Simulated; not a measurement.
**SiC (F-43m): the host for defect calculations**

Before any defect goes in: SiC (F-43m) at rest, and how it screens a charge.

Method: plane-wave PAW DFT, PBEsol; relaxation of the host's cell and atoms; PAW set soft_1, in the first sound run; inputs show where later runs differ.

**Measured values to reproduce.**

“On melting of silicon carbide under pressure” (2012, arxiv:1210.3244) quotes from earlier work for SiC, 3C polytype (zincblende) (single crystals from silicon oxide and carbon black reaction at 2800 K, annealed in air): lattice constant a (a of cubic 3C-SiC starting crystals) 4.357 Å [Starting-material characterisation; no method, uncertainty or temperature given].

For SiC, cubic 3C zincblende (literature value), “Insight into the structural, elastic and electronic properties of a new orthorhombic 6O-SiC polytype” (2020, pmc:7200658) quotes earlier work: band gap (indirect gap) 2.4 eV [literature value; measurement temperature and method not stated].

## 1. Starting point

Symmetry: F-43m, No. 216, cubic system. The conventional cell has a = 4.360 Å, b = 4.360 Å, c = 4.360 Å, α = 90.00°, β = 90.00°, γ = 90.00°. Nearest to Si lie 4 C at 1.89 Å. C has 4 Si at 1.89 Å nearest. Farther neighbours are not listed.

## 2. Host cell relaxation

Cell and atoms are relaxed together, until forces and stress fall under their thresholds.

The input, cell/input.yaml:

```yaml
crystal:
  lattice:
    - [0.0, 2.18, 2.18]
    - [2.18, 0.0, 2.18]
    - [2.18, 2.18, 0.0]
  atoms:
    - { symbol: Si, position: [0.0, 0.0, 0.0] }
    - { symbol: C, position: [0.25, 0.25, 0.25] }
basis:
  ecutwfc: 420
  xc_grid: 2
hamiltonian:
  xc: pbesol
  pseudopotentials: { kind: paw, paw: { folder: soft_1 }, xc_functional: pbe }
kpoints:
  mp_grid: { grid: [11, 11, 11] }
scf:
  occupations: { method: fixed }
  max_iter: 100
relax:
  f_tol: 0.005
  max_steps: 60
  cell: {}
output:
  forces: true
  stress: true
checkpoint:
  write: "../cell.run"
  compress: false
  write_wavefunctions: false
  write_every: 100000
```

On the command line:

```bash
$ dft run input.yaml --threads 32 --pin off --max-ram 84787MiB --backend cuda --events-out ev --progress --plain --runs-dir out --max-vram 78GiB
```

Numbers of over 12 decimals in the logs are rounded to 6 here.

The program printed:

```text
[... repeated set-up lines and file paths are left out, and long positions are rounded to six places ...]
Engine: dft, aarch64-unknown-linux-gnu
Pseudopotentials: kind: paw
Pseudopotential: Si, paw, valence charge 4, recommended cutoff 420 eV (normal), soft_1/Si.paw
Pseudopotential: C, paw, valence charge 4, recommended cutoff 420 eV (normal), soft_1/C.paw
Functional definition: PBEsol
  exchange = pbesol_x
  correlation = pbesol_c
[...]
Crystal: 2 atoms, lattice volume = 20.720 Å³
Basis set: ecut = 420 eV, 411 PW (Γ), exchange–correlation on 48×48×48 points (8 copies of the dense FFT grid, shifted against one another)
Bands: 8, of which v1, the nominal top of the filled ones, is band 4 counted from 1 (3 counted from 0)
Symmetry: 24 space group operations
Space group: F-43m (ITA 216), of the structure as read, at distance tolerance 2.7e-5 Å
k-points: 56 of 1331 (time reversal used)
Non-local potential: Si, projectors of the file, l = 0: 2, l = 1: 2, l = 2: 1
Non-local potential: C, projectors of the file, l = 0: 2, l = 1: 2, l = 2: 1
PAW form: soft (Blöchl's): semilocal exchange-correlation on the pseudo side does not see the compensation charge
PAW frozen core: Si, regenerated for the run's functional, and the local potential with it (the file was generated under x = pbe(κ = 0.804, μ = 0.219515), c = pbe(β = 0.066725))
PAW frozen core: C, regenerated for the run's functional, and the local potential with it (the file was generated under x = pbe(κ = 0.804, μ = 0.219515), c = pbe(β = 0.066725))
PAW one-centre angular grid: Si, 110 points (default); XC on 64 Gauss nodes
PAW one-centre angular grid: C, 110 points (default); XC on 64 Gauss nodes
Initial density: superposition of atomic densities (chi_scale 0.1, normalization cell, long waves kept (reshape's long-wave potential 0.00 eV rms))
Initial wavefunctions: pseudopotential atomic-orbital guess
[...]
Functional: x = pbesol(κ = 0.804, μ = 0.123457), c = pbesol(β = 0.046)
SCF iter   1: F=—  HF=-870.134250 eV  |Δ(HF+E_count)|=         —  Δρ=1.33e-1  dr2=4.48e0  Hψ=3107
preconditioner: auto → none  [insulator: Δε(μ)=3.247 eV  Ē_g=14.673 eV  n_scr=0 (ndim 8)  ℏωp=23.1 eV  f_vac=0.000  ε∞_Penn≈3.5]
SCF iter   2: F=—  HF=-868.793756 eV  |Δ(HF+E_count)|=    1.34e0  Δρ=4.80e-2  dr2=2.96e-1  Hψ=1444
[...]
SCF iter   7: F=-868.709234 eV  HF=-868.709234 eV  |Δ(HF+E_count)|=   2.79e-8  Δρ=5.45e-6  dr2=2.40e-9  Hψ=1339
SCF 1 converged in 7 iterations: F = -868.709234 eV  dr2 = 2.40e-9
  greatest PAW one-centre occupation: 0.644 electrons in one spin orbital (limit 2), on the C atom at site 1 (counted from 0), in its partial waves of l = 0
relax step   1: F+E_penalty+E_count = -868.70923404 eV  Δ(F+E_penalty+E_count) = +0.000e0 eV  max|allowed force component| = 3.516e-16 eV/Å  Δτ_max = 0.0000 Å  P = -0.471 GPa  Ω = 20.720 Å³  (7 SCF iters, dr2 threshold 1.00e-7 eV, accepted)
[... the SCF cycles and remarks between the steps are left out from here to the last step ...]
relax step   2: F+E_penalty+E_count = -868.70930637 eV  Δ(F+E_penalty+E_count) = -7.234e-5 eV  max|allowed force component| = 9.483e-17 eV/Å  Δτ_max = 0.0000 Å  P = -0.221 GPa  Ω = 20.697 Å³  energy of the carried Pulay correction = +2.197e-5 eV  (3 SCF iters, dr2 threshold 2.00e-7 eV, accepted)
relax step   3: F+E_penalty+E_count = -868.70933988 eV  Δ(F+E_penalty+E_count) = -3.350e-5 eV  max|allowed force component| = 1.203e-16 eV/Å  Δτ_max = 0.0000 Å  P = +0.002 GPa  Ω = 20.676 Å³  energy of the carried Pulay correction = +4.144e-5 eV  (3 SCF iters, dr2 threshold 1.22e-7 eV, accepted)
[...]
iter 1 solved again at ethr=3.17e-8 eV; its pass at ethr=3.10e-3 eV (dr2=2.53e-6 eV) is discarded
SCF iter   1: F=—  HF=-868.709296 eV  |Δ(HF+E_count)|=         —  Δρ=2.45e-5  dr2=9.33e-8  Hψ=4521
[...]
SCF iter   2: F=—  HF=-868.709298 eV  |Δ(HF+E_count)|=   1.75e-6  Δρ=1.15e-5  dr2=1.84e-8  Hψ=478
SCF iter   3: F=—  HF=-868.709298 eV  |Δ(HF+E_count)|=   2.67e-9  Δρ=8.00e-7  dr2=7.14e-11  Hψ=672
SCF iter   4: F=—  HF=-868.709298 eV  |Δ(HF+E_count)|=  6.79e-11  Δρ=3.29e-7  dr2=2.33e-11  Hψ=2956
SCF iter   5: F=-868.709298 eV  HF=-868.709298 eV  |Δ(HF+E_count)|=  6.37e-12  Δρ=7.23e-8  dr2=7.75e-13  Hψ=1577
SCF 4 converged in 5 iterations: F = -868.709298 eV  dr2 = 7.75e-13
relax step   4: F+E_penalty+E_count = -868.70929760 eV  Δ(F+E_penalty+E_count) = +4.228e-5 eV  max|allowed force component| = 1.041e-16 eV/Å  Δτ_max = 0.0000 Å  P = -0.001 GPa  Ω = 20.676 Å³  stress off target by 6.75e-4 GPa  SCF on the basis re-selected at this cell (its energy is not comparable with the rows above)  (5 SCF iters)
basis re-selected at this cell: Δ(F+E_penalty+E_count) = +4.228e-5 eV, ΔP = -0.002 GPa vs the last step (what re-selecting the basis moved, of the pressure what is left beyond the Pulay correction that the steps carried, after the strain that the cell walked [...]
SCF converged after 5 iterations
Free energy (F): -868.709298 eV
Harris-Foulkes:  -868.709298 eV  (|F-HF|=4.55e-13)
Internal energy: -868.709298 eV  (E = F + TS)
E sigma→0 (E₀):  -868.709298 eV
Fermi energy:    9.429763 eV
--- Per-component energies (eV) ---
  E_band       = 28.118521
  E_kinetic    = 132.921445
  E_local      = -94.815441  (includes V_loc(G=0)·N_el)
  E_nonlocal   = 45.379154
  E_hartree    = 31.298392
  E_xc         = -104.791768
  E_vxc        = -108.491072  (∫ρ·V_xc dr)
  E_paw        = -593.898828  (= ΣΔE_a)
  E_vpaw       = -9.472389  (= ΣTr[D̂ρ^β])
  E_aug_tail   = 0.000049  (compensation charges beyond the density's cutoff)
  E_ewald      = -284.854961
  E_core_change = 0.052661  (= ΣΔE_core)
  E_smearing   = -0.000000  (= −TS)
  E_closure    = 0.000000  (closes the sum)
  Σ components = -868.709298   (vs F -868.709298, Δ=0.00e0)
--- Forces (eV/Å), atoms counted from 1 ---
  atom   1  Si     0.00000000     0.00000000    -0.00000000
  atom   2  C     -0.00000000     0.00000000     0.00000000
  max |Σ_I F_I| component: 1.11e-16 eV/Å
--- Stress (GPa, compression-positive) ---
       -0.000675       0.000000       0.000000
        0.000000      -0.000675       0.000000
       -0.000000       0.000000      -0.000675
  P = ⅓ Tr σ = -0.0007 GPa (-0.007 kbar)
--- Band table (eV; the first three rows and the last of 56) ---
  k-point 0: bands = ["-6.0022", "9.4298", "9.4298", "9.4298", "15.5978", "16.6750", "16.6750", "16.6750"]
  k-point 1: bands = ["-5.8400", "8.5729", "9.3167", "9.3167", "15.8479", "16.8785", "16.8813", "16.8813"]
  [... further k-points left out ...]
--- Relaxed structure (3 steps of the walk, 3 accepted, 1 SCFs on fresh bases) ---
  F+E_penalty+E_count = -868.70929760 eV   max|allowed force component| = 1.041e-16 eV/Å   (the final SCF, on the basis selected at the relaxed cell)
  cell:  # Å, volume = 20.6765 Å³
    - [0, 2.178456, 2.178456]
    - [2.178456, 0, 2.178456]
    - [2.178456, 2.178456, 0]
  atoms:
    - { symbol: Si, position: [0, 0, 0] }
    - { symbol: C, position: [0.25, 0.25, 0.25] }
```

Elapsed: 1.6 s, on 1 × NVIDIA GB200 with 32 threads of Arm Neoverse V2, shared host; peak memory 0.95 GiB.

Little changed from the start: no atom moved by 0.005 Å and no cell edge by 0.1 %.

Numbers from this step:

```
pressure : -6.75e-4 GPa
```

## 3. Dielectric tensors of the host

The response to a uniform electric field gives the electronic dielectric tensor.

This step: plane-wave PAW DFPT, PBEsol; dielectric tensors, Born charges and zone-centre modes of the host; PAW set soft_1.

The input, eps/input.yaml:

```yaml
crystal:
  lattice:
    - [0.0, 2.1784555033, 2.1784555033]
    - [2.1784555033, 0.0, 2.1784555033]
    - [2.1784555033, 2.1784555033, 0.0]
  atoms:
    - { symbol: Si, position: [0.0, 0.0, 0.0] }
    - { symbol: C, position: [0.25, 0.25, 0.25] }
basis:
  ecutwfc: 420
hamiltonian:
  xc: pbesol
  pseudopotentials: { kind: paw, paw: { folder: soft_1 }, xc_functional: pbe }
kpoints:
  mp_grid: { grid: [9, 9, 9] }
scf:
  occupations: { method: fixed }
  max_iter: 100
phonons:
  method: dfpt
  dielectric: true
  rigid_motions: translations
```

The program printed:

```text
[...]
Crystal: 2 atoms, lattice volume = 20.676 Å³
Basis set: ecut = 420 eV, 411 PW (Γ), exchange–correlation on 48×48×48 points (8 copies of the dense FFT grid, shifted against one another)
Bands: 8, of which v1, the nominal top of the filled ones, is band 4 counted from 1 (3 counted from 0)
Symmetry: 24 space group operations
k-points: 125 of 729 (irreducible under 4 space group operations, time reversal used)
[...]
SCF iter   1: F=—  HF=-870.140001 eV  |Δ(HF+E_count)|=         —  Δρ=1.33e-1  dr2=4.49e0  Hψ=6962
[...]
SCF iter   2: F=—  HF=-868.792911 eV  |Δ(HF+E_count)|=    1.35e0  Δρ=4.79e-2  dr2=2.94e-1  Hψ=3213
[...]
SCF iter   8: F=-868.708897 eV  HF=-868.708897 eV  |Δ(HF+E_count)|=  1.07e-10  Δρ=1.77e-7  dr2=2.45e-12  Hψ=6729
SCF 1 converged in 8 iterations: F = -868.708897 eV  dr2 = 2.45e-12
[...]
the response reads at least the filled bands of the reference SCF and the lowest empty band at each k-point, and that SCF's band table does not vouch for those bands. The notice of the band table in this run's record says why
[...]
NSCF: frozen V_eff on 1 k-points
[...]
DFPT response loops at Γ: preconditioner auto → none (the input reference at scf.mixing.eps_inf says where Resta's filter doesn't serve); β = 0.50; Broyden in place of MSR1
── the response to a field inside a basis, on 10×10×10 k-points: an SCF that follows is theirs, and a resumed run solves both again ──
[...]
Bands: 5, of which v1, the nominal top of the filled ones, is band 4 counted from 1 (3 counted from 0)
k-points: 110 of 1000 (irreducible under 6 space group operations, time reversal used)
[...]
Eigensolver: Dense (110 Hₖ)
SCF iter   1: F=—  HF=-868.709733 eV  |Δ(HF+E_count)|=         —  Δρ=1.73e-4  dr2=8.68e-7
[...]
SCF iter   3: F=-868.709735 eV  HF=-868.709735 eV  |Δ(HF+E_count)|=   4.08e-7  Δρ=9.57e-6  dr2=1.81e-8
SCF 1 converged in 3 iterations: F = -868.709735 eV  dr2 = 1.81e-8
[...]
WARN: field response: ε∞ stands inside a basis, on 10×10×10 points; [...]
SCF converged after 8 iterations
Free energy (F): -868.708897 eV
[...]
Internal energy: -868.708897 eV  (E = F + TS)
E sigma→0 (E₀):  -868.708897 eV
Fermi energy:    9.430187 eV
[...]
--- Band table (eV; the first three rows and the last of 125) ---
[...]
[... further k-points left out ...]
--- Phonons (Γ-DFPT): 2 representative perturbations + reference, on 125 of 729 k-points (Σ response iterations 10) ---
  k mesh reduced under 4 symmetry operations, with k and −k counted as one. Each operation leaves every solved perturbation unchanged. A smaller set is not considered because the run solves the response to a homogeneous field
  ASR residual: 1.115e-4 → 0.000e0 eV/Å²; symmetrization residual: 1.118e-7 eV/Å²
  ASR residual per site (eV/Å²): 9.30e-6 1.11e-4
  Γ frequencies (cm⁻¹): 0.00 0.00 0.00 786.70 786.70 786.70
  ε∞ (high-frequency dielectric tensor):
        7.055615    -0.000000    -0.000000
       -0.000000     7.055615     0.000000
       -0.000000     0.000000     7.055615
  ε⁰ (static dielectric tensor: ions relaxed, cell fixed):
       10.435204    -0.000000    -0.000000
       -0.000000    10.435204     0.000000
       -0.000000     0.000000    10.435204
  ε⁰ − ε∞ (ionic part):
        3.379589     0.000000    -0.000000
        0.000000     3.379589     0.000000
       -0.000000     0.000000     3.379589
  softest optical mode at Γ: 786.70 cm⁻¹; the repairs (sum rule, projections) moved no ω² at Γ by more than (1.59 cm⁻¹)²
  Born effective charges Z* (e; rows j = field, columns β = displacement):
    site 0:
         2.71923   -0.00000    0.00000
         0.00000    2.71923    0.00000
        -0.00000    0.00000    2.71923
    site 1:
        -2.71923    0.00000   -0.00000
        -0.00000   -2.71923   -0.00000
         0.00000   -0.00000   -2.71923
  Z* charge neutrality: 5.204e-4 e pre-enforcement
  solved inside a basis spanned on kpoints, on 10×10×10 k-points, its susceptibility summed on 14×14×14: ε∞ is read to err by 2.0e-2, Z* by 9.1e-3 e (field_mesh: kpoints solves on kpoints); Z* is corrected for what the basis lacks
  optical modes at Γ without the LO–TO term, one row a degenerate level:
      ω (cm⁻¹)  modes    IR ((D/Å)²/amu)
        786.70      3            60.8307
  optical modes at Γ + LO–TO along q̂ = [1.0000, 0.0000, 0.0000]:
      ω (cm⁻¹)  modes    IR ((D/Å)²/amu)
        786.70      2            40.5538
        956.74      1            20.2769
  optical modes at Γ + LO–TO along q̂ = [0.0000, 1.0000, 0.0000]:
      ω (cm⁻¹)  modes    IR ((D/Å)²/amu)
        786.70      2            40.5538
        956.74      1            20.2769
  optical modes at Γ + LO–TO along q̂ = [0.0000, 0.0000, 1.0000]:
      ω (cm⁻¹)  modes    IR ((D/Å)²/amu)
        786.70      2            40.5538
        956.74      1            20.2769
```

The job ended after 5.7 s (1 × NVIDIA GB200 with 32 threads; peak memory 1.2 GiB; 33 s of CPU time).

The column dr2 measures how far the density is from self-consistency, as an energy; F and HF (Harris–Foulkes) agree once it is small.

Electronic dielectric tensor:

```
7.06 0.00 0.00
0.00 7.06 0.00
0.00 0.00 7.06
```

Static dielectric tensor:

```
10.44  0.00  0.00
 0.00 10.44  0.00
 0.00  0.00 10.44
```

The electronic dielectric tensor is isotropic, 7.06. The static dielectric tensor is isotropic, 10.44.

## 4. Host on a dense mesh

This step: plane-wave PAW DFT, PBEsol; single point of the defect-free host, a test of the k-point sampling; PAW set soft_1.

The input, dense/input.yaml:

```yaml
crystal:
  lattice:
    - [0.0, 2.1784555033, 2.1784555033]
    - [2.1784555033, 0.0, 2.1784555033]
    - [2.1784555033, 2.1784555033, 0.0]
  atoms:
    - { symbol: Si, position: [0.0, 0.0, 0.0] }
    - { symbol: C, position: [0.25, 0.25, 0.25] }
basis:
  ecutwfc: 420
  xc_grid: 2
hamiltonian:
  xc: pbesol
  pseudopotentials: { kind: paw, paw: { folder: soft_1 }, xc_functional: pbe }
kpoints:
  mp_grid: { grid: [11, 11, 11] }
scf:
  occupations: { method: fermi_dirac, width: 0.01 }
  max_iter: 100
  lower_state_search: "off"
checkpoint:
  write: "../dense.run"
  compress: false
  write_wavefunctions: false
  write_every: 100000
```

The program printed:

```text
[...]
device memory: the entry about to start is reckoned to put 1.0 GiB on a device that reports 174.8 GiB free (of which the cap on the GPU budget leaves the run 78.0 GiB)
GPU FFT provider: cuFFT
GPU libraries: cuBLAS 13.8.1, cuFFT 12.4.0, cuSOLVER 12.3.2
GPU matrix products: emulated (plane waves: as basis.precision tells), large ones in fixed point in workspaces of 1.00 GiB
Crystal: 2 atoms, lattice volume = 20.676 Å³
Basis set: ecut = 420 eV, 411 PW (Γ), exchange–correlation on 48×48×48 points (8 copies of the dense FFT grid, shifted against one another)
Bands: 8, of which v1, the nominal top of the filled ones, is band 4 counted from 1 (3 counted from 0)
Symmetry: 24 space group operations
[...]
k-points: 56 of 1331 (time reversal used)
[...]
GPU buffer pool allocated for 13824 grid points (all kernels)
GPU transforms: local potential and band sums: pruned to the plane-wave sphere, on 24×24×24
[...]
SCF iter   1: F=—  HF=-870.140076 eV  |Δ(HF+E_count)|=         —  Δρ=1.33e-1  dr2=4.49e0  Hψ=3763
[...]
SCF iter   7: F=-868.709298 eV  HF=-868.709298 eV  |Δ(HF+E_count)|=   2.92e-8  Δρ=5.80e-6  dr2=2.64e-9  Hψ=896
SCF 1 converged in 7 iterations: F = -868.709298 eV  dr2 = 2.64e-9
[...]
SCF converged after 7 iterations
Free energy (F): -868.709298 eV
[...]
Internal energy: -868.709298 eV  (E = F + TS)
E sigma→0 (E₀):  -868.709298 eV
Fermi energy:    10.096915 eV
[...]
```

The job ended after 0.9 s (1 × NVIDIA GB200 with 32 threads; peak memory 0.84 GiB).

(Continued in part 2 of 2.)

[Logs are printed without paths, hosts, clocks, repeated set-up lines and the standing remarks that a program may print on its own settings, such as how far it seeks lower states.]

[Hosts, paths, dates, database ids (printed as entryN), source tags and the programs' standing remarks are cut or masked in the printed files.]

[Runs of the host that timed out are not shown.]

[For some hosts the program warned that the k-mesh of the response run may be too coarse for force constants and the static dielectric constant; such warnings are not always shown.]
